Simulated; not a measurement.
# P_Ga in GaP (F-43m), charge +2

One charge state (+2) of a antisite in GaP (F-43m), run in a cell of 250 host atoms with 1 Ga taken out and 1 P put in.

Main program and level: unnamed code; plane-wave PAW DFT, PBEsol; relaxation and single points of a defect supercell at fixed charge in a uniform background.

This is a report of a sequence of runs, with most program output left out.

**1. The starting structure**

The cell holds 250 atoms: 124 Ga and 126 P. Its edges and angles: a = 19.229 Å, b = 19.229 Å, c = 19.229 Å, α = 60.0°, β = 60.0°, γ = 60.0°. It derives from GaP (space group F-43m). Nearest the centre at fractional (0.400, 0.400, 0.600): P127 at 0.00 Å, P76 at 2.36 Å, P68 at 2.36 Å, P116 at 2.36 Å, P66 at 2.36 Å, Ga125 at 3.85 Å, Ga175 at 3.85 Å, Ga135 at 3.85 Å. The cell carries charge +2.

The host's dielectric constants go in as inputs: 10.63 for the electrons alone, 12.62 with the ions, computed on the host (DFPT, PBEsol).

The cell's shortest repeat is 19.2 Å.

**2. Relaxing the atoms, PBEsol**

Each atom starts 0.04 Å or so off its site in a random direction: a symmetric start keeps its symmetry, and would miss off-centre moves and Jahn–Teller distortions. Forces are taken at the zone centre alone. The cell holds 2 electrons fewer than the neutral one, with a uniform background that keeps it neutral on the whole.

qp2.relax/input.yaml reads:

```yaml
crystal:
  lattice:
    - [0.0, 2.71944326, 2.71944326]
    - [2.71944326, 0.0, 2.71944326]
    - [2.71944326, 2.71944326, 0.0]
  atoms:
    - { symbol: Ga, position: [0.0, 0.0, 0.0] }
    - { symbol: P, position: [0.75, 0.75, 0.75] }
  supercell: [5, 5, 5]
  defects: [{ substitution: { at: 126, symbol: P } }]
total_charge: 2
basis:
  ecutwfc: 420
  xc_grid: 2
hamiltonian:
  xc: pbesol
  pseudopotentials: { kind: paw, paw: { folder: soft_1 }, xc_functional: pbe }
kpoints:
  mp_grid: { grid: [1, 1, 1] }
scf:
  occupations: { method: fixed }
  max_iter: 100
output:
  forces: true
  charged_corrections:
    epsilon: 10.63
    static_epsilon: 12.62
    defect_position: [0.4, 0.4, 0.6]
relax:
  f_tol: 0.02
  max_steps: 60
  random_displacement: { amplitude: 0.04, seed: 413 }
checkpoint:
  write: "../qp2.relax.run"
  compress: false
  write_wavefunctions: true
  write_every: 100000
```

On the command line:

```bash
dft run input.yaml --threads 32 --pin off --max-ram 84787MiB --backend cuda --events-out ev --progress --plain --runs-dir out --max-vram 78GiB
```

The job ended after 13 s (1 × NVIDIA GB200 with 32 threads of Arm Neoverse V2, shared host; peak memory 4.5 GiB; 42 s of CPU time).

Relaxation path:

```tsv
step	energy less that of the first step (eV)	largest force component (eV/Å)
1	0.0000	1.1961
2	-2.3897	0.5522
3	-2.7581	0.0544
4	-2.7534	0.0719
5	-2.7635	0.0078
```

Relaxation step 4 was tried and not accepted.

The atoms that moved most (Å, from the sites as typed, ahead of the random displacement):

```tsv
atom	dx	dy	dz	length
P116	0.066	-0.066	-0.065	0.114
P66	0.065	0.065	0.066	0.114
P76	-0.065	0.065	-0.065	0.113
P68	-0.065	-0.065	0.065	0.112
Ga177	0.058	0.008	0.008	0.059
Ga79	0.009	-0.058	-0.009	0.059
Ga175	-0.008	-0.058	0.008	0.059
Ga125	-0.008	-0.008	0.058	0.059
```

The largest force component ends at 0.0078 eV/Å, within the tolerance of 0.02 eV/Å. The energy fell by 2.76 eV, counted from the randomly displaced start.

Neighbours of P127 at the end:

```tsv
atom	distance (Å)
P68	2.242
P116	2.242
P76	2.242
P66	2.242
Ga129	3.856
Ga77	3.856
Ga87	3.857
Ga137	3.857
Ga119	3.857
Ga167	3.857
Ga79	3.857
Ga177	3.858
Ga135	3.859
Ga117	3.859
Ga175	3.859
Ga125	3.859
```

**3. Single point**

qp2.gamma/input.yaml reads:

```yaml
crystal:
  checkpoint: "../qp2.relax.run"
  host: checkpoint
total_charge: 2
basis:
  ecutwfc: 420
  xc_grid: 2
hamiltonian:
  xc: pbesol
  pseudopotentials: { kind: paw, paw: { folder: soft_1 }, xc_functional: pbe }
kpoints:
  mp_grid: { grid: [1, 1, 1] }
scf:
  occupations: { method: fixed }
  max_iter: 100
output:
  forces: true
  charged_corrections:
    epsilon: 10.63
    static_epsilon: 12.62
    defect_position: [0.4, 0.4, 0.6]
  eigenvalues: true
checkpoint:
  read: "../qp2.relax.run"
  write: "../qp2.gamma.run"
  compress: false
  write_wavefunctions: false
  write_every: 100000
```

Run time: 3.2 s. Hardware: 1 × NVIDIA GB200 with 32 threads; peak memory 3.1 GiB; 9.1 s of CPU time.

**4. Single point on the relaxed structure**

The energy is taken again at one point at (¼, ¼, ¼), on the same structure. This run also reports how far each state near the gap is spread.

The sampling is now one point at (¼, ¼, ¼).

qp2.quarter/input.yaml, as its differences from qp2.gamma/input.yaml of step 3:

```diff
@@ -11,3 +11,3 @@
 kpoints:
-  mp_grid: { grid: [1, 1, 1] }
+  mp_grid: { grid: [1, 1, 1], shift: [0.25, 0.25, 0.25] }
 scf:
@@ -22,5 +22,6 @@
   eigenvalues: true
+  eigenstates: { localisation: true }
 checkpoint:
   read: "../qp2.relax.run"
-  write: "../qp2.gamma.run"
+  write: "../qp2.quarter.run"
   compress: false
```

The job ended after 14 s (1 × NVIDIA GB200 with 32 threads; peak memory 4.9 GiB; 3.7 min of CPU time).

Under PBEsol at one point at (¼, ¼, ¼) the largest force component on this structure is 0.05 eV/Å.

From eigenstates.tsv, first k-point; energies on the run's zero. The participation number counts the atoms that a state is spread over, of 250; bands count from 0.

```tsv
spin	band	energy (eV)	occupation	participation	largest share on	share
both	1114	6.649	2.00	174.8	P72	0.01
both	1115	6.683	2.00	159.2	P242	0.01
both	1116	6.745	2.00	190.0	P190	0.01
both	1117	6.745	2.00	189.9	P190	0.01
both	1118	7.024	2.00	182.6	P250	0.01
both	1119	7.025	2.00	182.6	P232	0.01
both	1120	7.914	0.00	16.6	P127	0.12
both	1121	8.327	0.00	25.8	P127	0.14
both	1122	8.341	0.00	28.3	P127	0.14
both	1123	8.343	0.00	28.6	P127	0.14
both	1124	8.616	0.00	174.6	P66	0.02
```

Under PBEsol at one point at (¼, ¼, ¼), the highest filled state is spread over 183 of 250 atoms, and the lowest empty one, 0.89 eV above it, is spread over 17 of 250 atoms.

From the caveats of place-levels on the PBEsol run of this state at one point at (¼, ¼, ¼), each cut to its opening words:

- charge +2: how wide its charge is, is not read beside other atoms or cores, and a band state would take no correction

**5. Outcome**

```
charge                                                                 : +2
total moment                                                           : none, the run has no spin polarisation
energy gained in the first finished relaxation of this state as set up : 2.76 eV, from the randomly displaced start
largest displacement from the ideal sites                              : 0.11 Å
neighbours of P127                                                     : P 2.24, P 2.24, P 2.24, P 2.24, Ga 3.86, Ga 3.86, Ga 3.86, Ga 3.86, Ga 3.86, Ga 3.86, Ga 3.86, Ga 3.86, Ga 3.86, Ga 3.86 Å
correction by place-levels, image charge and alignment (PBEsol)        : 0.37 eV
move of P127 off its site                                              : 0.00 Å
highest filled state at the first k-point                              : spread over 183 of 250 atoms
lowest empty state at the first k-point                                : 0.89 eV above it, spread over 17 of 250 atoms
```

At charge +2 the cell relaxes by 2.76 eV from its start (a figure that depends in part on that start) in its first finished relaxation; after the last one (PBEsol) atoms stand up to 0.11 Å from the ideal sites; at the first k-point the highest filled state is spread over 183 of 250 atoms and the lowest empty one lies 0.89 eV above it. place-levels (PBEsol) holds charge +2 at 0 μB, and puts (+2/+1) at 0.48 eV above the valence top, with a gap of 1.45 eV. The energy fell by 2.763 eV from the randomly displaced start; against the sites as typed, P116 ends farthest off, by 0.11 Å. Filled and empty levels lie under 1 eV apart, and no spin-polarised run was made, so a triplet could lie lower. What this leaves open: one k-point off the zone centre stands for the whole zone; PBEsol makes the gap too small and tends to spread out bound carriers.

[Logs are printed without paths, hosts, clocks, repeated set-up lines and the standing remarks that a program may print on its own settings, such as how far it seeks lower states.]

[Hosts, paths, dates, database ids (printed as entryN), source tags and the programs' standing remarks are cut or masked in the printed files.]

[A defect's name tells the site on which it was built; relaxed atoms can leave that site.]

[For some hosts the program warned that the k-mesh of the response run may be too coarse for force constants and the static dielectric constant; such warnings are not shown here.]
